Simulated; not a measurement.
# Magnetic state of MnO2 from several starts, part 2 of 2

A self-consistent run ends on one state, which hangs on the start. Several orders of MnO2 are therefore started and their energies compared.

Plane-wave spin-polarised DFT; first run at r²SCAN with U = 2 eV on Mn d; each input names its own settings.

So far, largest site moment (μB): step 2 (order 1, typed as ferro ++) 2.63; step 3 (order 2, typed as antiferro q=(1/2,0,1/2) +−+−) 2.55.

In doubt: couplings from runs with rigid moments are approximate, which bears on exchange couplings and what follows from them.

### Step 4. Start 3: antiferro +−

Level of this step: r²SCAN with U = 2 eV on Mn d; plane-wave spin-polarised DFT, collinear, default PAW files, self-consistent single point.

A self-consistent run from these starting moments shows which magnetic state they lead to.

To compare like with like, the orbital state of the lowest run so far is carried over.

Input file input.yaml:

```yaml
crystal:
  lattice:
    - [4.33057597, 0.0, 0.0]
    - [0.0, 4.46231267, 0.0]
    - [0.0, 0.0, 2.8624768]
  atoms:
    - { symbol: Mn, position: [0.0, 0.0, 0.0], spin: 4.5 }
    - { symbol: Mn, position: [0.5, 0.5, 0.5], spin: -4.5 }
    - { symbol: O, position: [0.78600764, 0.17703733, 0.5] }
    - { symbol: O, position: [0.71399236, 0.67703733, 0.0] }
    - { symbol: O, position: [0.28600764, 0.32296267, 0.0] }
    - { symbol: O, position: [0.21399236, 0.82296267, 0.5] }
magnetization:
  spin_polarized: true
kpoints:
  mp_grid: { grid: [6, 6, 8] }
hamiltonian:
  xc: r2scan
  hubbard:
    occupation_matrices:
      a0_more:
        matrix:
          - [0.8479, -0.0058, 0.0006, -0.0277, 0.2233]
          - [-0.0058, 0.7218, 0.237, -0.001, 0.0031]
          - [0.0006, 0.237, 0.7788, 0.0, 0.0064]
          - [-0.0277, -0.001, 0.0, 0.9855, 0.0432]
          - [0.2233, 0.0031, 0.0064, 0.0432, 0.6355]
      a0_less:
        matrix:
          - [0.1631, -0.0007, -0.0002, 0.0083, -0.1137]
          - [-0.0007, 0.2655, -0.0971, 0.0016, -0.0004]
          - [-0.0002, -0.0971, 0.2515, 0.0028, 0.0009]
          - [0.0083, 0.0016, 0.0028, 0.163, -0.0134]
          - [-0.1137, -0.0004, 0.0009, -0.0134, 0.2728]
      a1_more:
        matrix:
          - [0.8479, -0.0058, -0.0006, -0.0277, -0.2233]
          - [-0.0058, 0.7218, -0.237, -0.001, -0.0031]
          - [-0.0006, -0.237, 0.7788, 0.0, 0.0064]
          - [-0.0277, -0.001, 0.0, 0.9855, -0.0432]
          - [-0.2233, -0.0031, 0.0064, -0.0432, 0.6355]
      a1_less:
        matrix:
          - [0.1631, -0.0007, 0.0002, 0.0083, 0.1137]
          - [-0.0007, 0.2655, 0.0971, 0.0016, 0.0004]
          - [0.0002, 0.0971, 0.2515, -0.0028, 0.0009]
          - [0.0083, 0.0016, -0.0028, 0.163, 0.0134]
          - [0.1137, 0.0004, 0.0009, 0.0134, 0.2728]
    sites:
      - { site: 0, l: d, u_eff: 2.0, starting_ns: [{ spin: up, occupation_matrix: a0_more }, { spin: down, occupation_matrix: a0_less }] }
      - { site: 1, l: d, u_eff: 2.0, starting_ns: [{ spin: up, occupation_matrix: a1_less }, { spin: down, occupation_matrix: a1_more }] }
    projectors: ortho-atomic
scf:
  occupations: { method: fermi_dirac, width: 0.05 }
  lower_state_search: "off"
checkpoint:
  write: ground.run
  compress: false
  write_wavefunctions: false
  write_every: 100000
```

Launch:

```console
$ dft run input.yaml --threads 4 --pin off --max-ram 8192MiB --backend cpu --events-out ev --progress --plain --runs-dir out
```

Numbers of over 12 decimals in the logs are rounded to 6 here.

Log:

```text
Warning: crystal.symmetry: narrowed to the stabiliser of the occupation matrices — unitary ops 4 → 2, anti-unitary 4 → 2; lowered by the specified shells (site 0, l: d), (site 1, l: d); largest admitted image defect 4.4e-16, smallest excluded 1.3e-2 — at a splitting's scale: the group the occupation matrices' own texture admits
[...]
Crystal: 6 atoms, lattice volume = 55.316 Å³
[...]
Free energy (F): -10081.206359 eV
[...]
Internal energy: -10081.206352 eV  (E = F + TS)
E sigma→0 (E₀):  -10081.206356 eV
Entropy (-TS):   -0.000006 eV (-0.001 meV/atom)
Fermi energy:    10.565914 eV
[...]
--- Specified on-site occupations, and those of the state reported ---
  electrons in the specified blocks: 10.1708 specified, 10.1727 found
[...]
Occupation matrices written to <dir>
[key lines of the parts left out:]
SCF converged after 16 iterations
Magnetization: -0.0000 μB (27.0000 up, 27.0000 down)
```

The job ended after 19 s (4 threads of Intel Xeon Platinum 8488C (Sapphire Rapids), shared host; peak memory 1.1 GiB; 74 s of CPU time).

Site moment by atom:

```tsv
atom	site moment (μB)
Mn1	2.54
Mn2	-2.54
O3	0.03
O4	-0.03
O5	-0.03
O6	0.03
```

The run ends antiferromagnetic, with moments up to 2.54 μB, 6.45 meV an atom below the first run in free energy.

### Step 5. Run 4 (antiferro q=(1/2,0,0) +−+−)

A self-consistent run from these starting moments shows which magnetic state they lead to.

To compare like with like, the orbital state of the lowest run so far is carried over.

This order needs a doubled cell of 12 atoms.

Input file input.yaml:

```yaml
crystal:
  lattice:
    - [8.66115194, 0.0, 0.0]
    - [0.0, 4.46231267, 0.0]
    - [0.0, 0.0, 2.8624768]
  atoms:
    - { symbol: Mn, position: [0.0, 0.0, 0.0], spin: 4.5 }
    - { symbol: Mn, position: [0.5, 0.0, 0.0], spin: -4.5 }
    - { symbol: Mn, position: [0.25, 0.5, 0.5], spin: 4.5 }
    - { symbol: Mn, position: [0.75, 0.5, 0.5], spin: -4.5 }
    - { symbol: O, position: [0.39300382, 0.17703733, 0.5] }
    - { symbol: O, position: [0.89300382, 0.17703733, 0.5] }
    - { symbol: O, position: [0.35699618, 0.67703733, 0.0] }
    - { symbol: O, position: [0.85699618, 0.67703733, 0.0] }
    - { symbol: O, position: [0.14300382, 0.32296267, 0.0] }
    - { symbol: O, position: [0.64300382, 0.32296267, 0.0] }
    - { symbol: O, position: [0.10699618, 0.82296267, 0.5] }
    - { symbol: O, position: [0.60699618, 0.82296267, 0.5] }
magnetization:
  spin_polarized: true
kpoints:
  mp_grid: { grid: [3, 6, 8] }
hamiltonian:
  xc: r2scan
  hubbard:
    occupation_matrices:
      a0_more:
        matrix:
          - [0.8506, 0.0, 0.0, -0.0276, 0.2216]
          - [0.0, 0.7129, 0.2439, 0.0, 0.0]
          - [0.0, 0.2439, 0.7763, 0.0, 0.0]
          - [-0.0276, 0.0, 0.0, 0.9852, 0.0441]
          - [0.2216, 0.0, 0.0, 0.0441, 0.6378]
      a0_less:
        matrix:
          - [0.1647, 0.0, 0.0, 0.0066, -0.1114]
          - [0.0, 0.2676, -0.1048, 0.0, 0.0]
          - [0.0, -0.1048, 0.2509, 0.0, 0.0]
          - [0.0066, 0.0, 0.0, 0.1682, -0.0111]
          - [-0.1114, 0.0, 0.0, -0.0111, 0.2721]
      a1_more:
        matrix:
          - [0.8506, 0.0, 0.0, -0.0276, -0.2216]
          - [0.0, 0.7129, -0.2439, 0.0, 0.0]
          - [0.0, -0.2439, 0.7763, 0.0, 0.0]
          - [-0.0276, 0.0, 0.0, 0.9852, -0.0441]
          - [-0.2216, 0.0, 0.0, -0.0441, 0.6378]
      a1_less:
        matrix:
          - [0.1647, 0.0, 0.0, 0.0066, 0.1114]
          - [0.0, 0.2676, 0.1048, 0.0, 0.0]
          - [0.0, 0.1048, 0.2509, 0.0, 0.0]
          - [0.0066, 0.0, 0.0, 0.1682, 0.0111]
          - [0.1114, 0.0, 0.0, 0.0111, 0.2721]
    sites:
      - { site: 0, l: d, u_eff: 2.0, starting_ns: [{ spin: up, occupation_matrix: a0_more }, { spin: down, occupation_matrix: a0_less }] }
      - { site: 1, l: d, u_eff: 2.0, starting_ns: [{ spin: up, occupation_matrix: a0_less }, { spin: down, occupation_matrix: a0_more }] }
      - { site: 2, l: d, u_eff: 2.0, starting_ns: [{ spin: up, occupation_matrix: a1_more }, { spin: down, occupation_matrix: a1_less }] }
      - { site: 3, l: d, u_eff: 2.0, starting_ns: [{ spin: up, occupation_matrix: a1_less }, { spin: down, occupation_matrix: a1_more }] }
    projectors: ortho-atomic
scf:
  occupations: { method: fermi_dirac, width: 0.05 }
  lower_state_search: "off"
checkpoint:
  write: ground.run
  compress: false
  write_wavefunctions: false
  write_every: 100000
```

Log:

```text
[...]
Crystal: 12 atoms, lattice volume = 110.631 Å³
Basis set: ecut = 500 eV, 2821 PW (Γ), exchange–correlation on 256×144×96 points (64 copies of the dense FFT grid, shifted against one another)
Bands: 76, of which v1, the nominal top of the filled ones, is band 54 counted from 1 (53 counted from 0)
Symmetry: 4 space group operations
[...]
Free energy (F): -20162.394110 eV
[...]
Internal energy: -20162.394108 eV  (E = F + TS)
E sigma→0 (E₀):  -20162.394109 eV
Entropy (-TS):   -0.000002 eV (-0.000 meV/atom)
Fermi energy:    10.606796 eV
[...]
--- Specified on-site occupations, and those of the state reported ---
  electrons in the specified blocks: 20.3452 specified, 20.3228 found
[...]
Occupation matrices written to <dir>
[key lines of the parts left out:]
SCF converged after 16 iterations
Magnetization: 0.0000 μB (54.0000 up, 54.0000 down)
```

Run time: 22 s. Hardware: 4 threads; peak memory 1.2 GiB.

The run ends antiferromagnetic, with moments up to 2.57 μB, 4.90 meV an atom below the first run in free energy.

### Step 6. Start 5: antiferro q=(1/2,0,1/2) +−+−

An open shell under U can end in several orbital states, so this order is run again from the occupation matrices of the lowest run so far.

input.yaml, as its differences from that of step 5:

```diff
@@ -4,3 +4,3 @@
     - [0.0, 4.46231267, 0.0]
-    - [0.0, 0.0, 2.8624768]
+    - [4.33057597, 0.0, 2.8624768]
   atoms:
@@ -8,6 +8,6 @@
     - { symbol: Mn, position: [0.5, 0.0, 0.0], spin: -4.5 }
-    - { symbol: Mn, position: [0.25, 0.5, 0.5], spin: 4.5 }
-    - { symbol: Mn, position: [0.75, 0.5, 0.5], spin: -4.5 }
-    - { symbol: O, position: [0.39300382, 0.17703733, 0.5] }
-    - { symbol: O, position: [0.89300382, 0.17703733, 0.5] }
+    - { symbol: Mn, position: [0.0, 0.5, 0.5], spin: 4.5 }
+    - { symbol: Mn, position: [0.5, 0.5, 0.5], spin: -4.5 }
+    - { symbol: O, position: [0.14300382, 0.17703733, 0.5] }
+    - { symbol: O, position: [0.64300382, 0.17703733, 0.5] }
     - { symbol: O, position: [0.35699618, 0.67703733, 0.0] }
@@ -16,4 +16,4 @@
     - { symbol: O, position: [0.64300382, 0.32296267, 0.0] }
-    - { symbol: O, position: [0.10699618, 0.82296267, 0.5] }
-    - { symbol: O, position: [0.60699618, 0.82296267, 0.5] }
+    - { symbol: O, position: [0.85699618, 0.82296267, 0.5] }
+    - { symbol: O, position: [0.35699618, 0.82296267, 0.5] }
 magnetization:
@@ -21,3 +21,3 @@
 kpoints:
-  mp_grid: { grid: [3, 6, 8] }
+  mp_grid: { grid: [5, 5, 8] }
 hamiltonian:
```

Log:

```text
[...]
Crystal: 12 atoms, lattice volume = 110.631 Å³
Basis set: ecut = 500 eV, 2841 PW (Γ), exchange–correlation on 256×144×160 points (64 copies of the dense FFT grid, shifted against one another)
Bands: 76, of which v1, the nominal top of the filled ones, is band 54 counted from 1 (53 counted from 0)
Symmetry: 4 space group operations
[...]
k-points: 63 of 200
[...]
Free energy (F): -20162.402413 eV
[...]
Internal energy: -20162.402411 eV  (E = F + TS)
E sigma→0 (E₀):  -20162.402412 eV
Entropy (-TS):   -0.000002 eV (-0.000 meV/atom)
Fermi energy:    10.574043 eV
[...]
--- Specified on-site occupations, and those of the state reported ---
  electrons in the specified blocks: 20.3452 specified, 20.3415 found
[...]
Occupation matrices written to <dir>
[key lines of the parts left out:]
SCF converged after 16 iterations
Magnetization: 0.0000 μB (54.0000 up, 54.0000 down)
```

Elapsed: 21 s, on 4 threads; peak memory 1.7 GiB; 83 s of CPU time.

The run ends antiferromagnetic, with moments up to 2.55 μB, 5.59 meV an atom below the first run in free energy.

It ends on the same state as the earlier run of this order.

### Step 7. Start 6: ferro ++

An open shell under U can end in several orbital states, so this order is run again from the occupation matrices of the lowest run so far.

Input file input.yaml:

```yaml
crystal:
  lattice:
    - [4.33057597, 0.0, 0.0]
    - [0.0, 4.46231267, 0.0]
    - [0.0, 0.0, 2.8624768]
  atoms:
    - { symbol: Mn, position: [0.0, 0.0, 0.0], spin: 4.5 }
    - { symbol: Mn, position: [0.5, 0.5, 0.5], spin: 4.5 }
    - { symbol: O, position: [0.78600764, 0.17703733, 0.5] }
    - { symbol: O, position: [0.71399236, 0.67703733, 0.0] }
    - { symbol: O, position: [0.28600764, 0.32296267, 0.0] }
    - { symbol: O, position: [0.21399236, 0.82296267, 0.5] }
magnetization:
  spin_polarized: true
kpoints:
  mp_grid: { grid: [6, 6, 8] }
hamiltonian:
  xc: r2scan
  hubbard:
    occupation_matrices:
      a0_more:
        matrix:
          - [0.8506, 0.0, 0.0, -0.0276, 0.2216]
          - [0.0, 0.7129, 0.2439, 0.0, 0.0]
          - [0.0, 0.2439, 0.7763, 0.0, 0.0]
          - [-0.0276, 0.0, 0.0, 0.9852, 0.0441]
          - [0.2216, 0.0, 0.0, 0.0441, 0.6378]
      a0_less:
        matrix:
          - [0.1647, 0.0, 0.0, 0.0066, -0.1114]
          - [0.0, 0.2676, -0.1048, 0.0, 0.0]
          - [0.0, -0.1048, 0.2509, 0.0, 0.0]
          - [0.0066, 0.0, 0.0, 0.1682, -0.0111]
          - [-0.1114, 0.0, 0.0, -0.0111, 0.2721]
      a1_more:
        matrix:
          - [0.8506, 0.0, 0.0, -0.0276, -0.2216]
          - [0.0, 0.7129, -0.2439, 0.0, 0.0]
          - [0.0, -0.2439, 0.7763, 0.0, 0.0]
          - [-0.0276, 0.0, 0.0, 0.9852, -0.0441]
          - [-0.2216, 0.0, 0.0, -0.0441, 0.6378]
      a1_less:
        matrix:
          - [0.1647, 0.0, 0.0, 0.0066, 0.1114]
          - [0.0, 0.2676, 0.1048, 0.0, 0.0]
          - [0.0, 0.1048, 0.2509, 0.0, 0.0]
          - [0.0066, 0.0, 0.0, 0.1682, 0.0111]
          - [0.1114, 0.0, 0.0, 0.0111, 0.2721]
    sites:
      - { site: 0, l: d, u_eff: 2.0, starting_ns: [{ spin: up, occupation_matrix: a0_more }, { spin: down, occupation_matrix: a0_less }] }
      - { site: 1, l: d, u_eff: 2.0, starting_ns: [{ spin: up, occupation_matrix: a1_more }, { spin: down, occupation_matrix: a1_less }] }
    projectors: ortho-atomic
scf:
  occupations: { method: fermi_dirac, width: 0.05 }
  lower_state_search: "off"
checkpoint:
  write: ground.run
  compress: false
  write_wavefunctions: false
  write_every: 100000
```

Log:

```text
[...]
Crystal: 6 atoms, lattice volume = 55.316 Å³
Basis set: ecut = 500 eV, 1429 PW (Γ), exchange–correlation on 128×144×96 points (64 copies of the dense FFT grid, shifted against one another)
Bands: 38, of which v1, the nominal top of the filled ones, is band 27 counted from 1 (26 counted from 0)
Symmetry: 8 space group operations
[...]
k-points: 80 of 288
[...]
Free energy (F): -10081.167643 eV
[...]
Internal energy: -10081.167331 eV  (E = F + TS)
E sigma→0 (E₀):  -10081.167487 eV
Entropy (-TS):   -0.000312 eV (-0.052 meV/atom)
Fermi energy:    10.337939 eV
[...]
--- Specified on-site occupations, and those of the state reported ---
  electrons in the specified blocks: 10.1726 specified, 10.1413 found
[...]
Occupation matrices written to <dir>
[key lines of the parts left out:]
SCF converged after 20 iterations
Magnetization: 6.0014 μB (30.0007 up, 23.9993 down)
```

Wall time 13 s (4 threads); peak memory 0.79 GiB.

The run ends ferromagnetic, with moments up to 2.63 μB.

It ends on the same state as the earlier run of this order.

### Step 8. Ranking

Lowest of the starts tried; no proof of the ground state. Ranking, by row:

```tsv
typed order	final state	order kept	energy over the lowest (meV an atom)	energy (meV a magnetic atom)	largest moment (μB)	net moment (μB a cell)	atoms
antiferro +-	antiferromagnetic	yes	0	0	2.543	0	6
antiferro q=(1/2,0,1/2) +-+-	antiferromagnetic	yes	0.859	2.576	2.551	0	12
antiferro q=(1/2,0,0) +-+-	antiferromagnetic	yes	1.551	4.652	2.574	0	12
ferro ++	ferromagnetic	yes	6.453	19.36	2.626	6.001	6
```

### Step 9. Do the couplings give these energies?

Couplings from a run on the lowest state (rigid moments), the nearest shells, then any above a tenth of the largest J:

```tsv
pair	distance (Å)	mean J (meV)	range within the shell (meV)
Mn–Mn	2.86	-0.663	0
Mn–Mn	3.42	-1.97	0
Mn–Mn	4.33	-0.458	0
Mn–Mn	4.46	-0.0784	0
Mn–Mn	5.19	-0.132	0
Mn–Mn	5.30	0.0505	0.39
Mn–Mn	5.72	-0.224	0
Mn–Mn	6.22	-0.332	0.50
```

With E = −Σ J e·e over ordered pairs, summed pair by pair out to 10.49 Å, the orders cost (meV a magnetic atom):

```tsv
typed order	self-consistent	from the couplings
antiferro +-	0.0	0.0
antiferro q=(1/2,0,1/2) +-+-	2.6	5.0
antiferro q=(1/2,0,0) +-+-	4.7	10.0
ferro ++	19.4	28.6
```

### Step 10. What came out

```yaml
lowest_state_found: antiferromagnetic (typed antiferro +−)
largest_site_moment_in_that_state: 2.54 μB
net_moment_a_cell_in_that_state: 0 μB
next_state: antiferromagnetic, 2.58 meV a magnetic atom higher
```

In words: Of the runs that finished, the antiferromagnetic state from the start «antiferro +−» lies lowest, with moments up to 2.54 μB, 2.6 meV a magnetic atom below the next, another antiferromagnetic state. The moments on Mn change by no more than 4 % between the orders, so they keep their size. A coupling run on the lowest state with moments reads a negative rotation (-2.3 meV a cell at q = (0.00, 0.00, 0.20) of its cell, a point of a coarse mesh), so another order, collinear or not, may lie lower; for orders in the ranking the self-consistent energies outweigh this reading. The couplings rank the orders as the self-consistent runs do; the largest miss is 9.24 meV, on an order at 19.4 meV.

Caveats: The k meshes of the cells are not all equivalent, which blurs small differences. Only 4 distinct end states were reached, which is no proof of the ground state: further patterns and wavevectors are not in the ranking. The cell is a computed entry of a database, at its computed volume; whether it is the phase that this substance takes at low temperature was not checked, so the results belong to this structure alone. The program's own search for lower states was off in the run that this rests on.

[Logs and program files are shortened in this print: banners, set-up blocks, solver, clock and traceback lines can be left out without a mark of their own.]

[Logs are printed without paths, hosts, clocks, repeated set-up lines and the standing remarks that a program may print on its own settings, such as how far it seeks lower states.]

[Hosts, paths, dates, database ids (printed as entryN), source tags and the programs' standing remarks are cut or masked in the printed files.]

[Where a cell is said to come from a database of computed structures, the database is the Materials Project.]
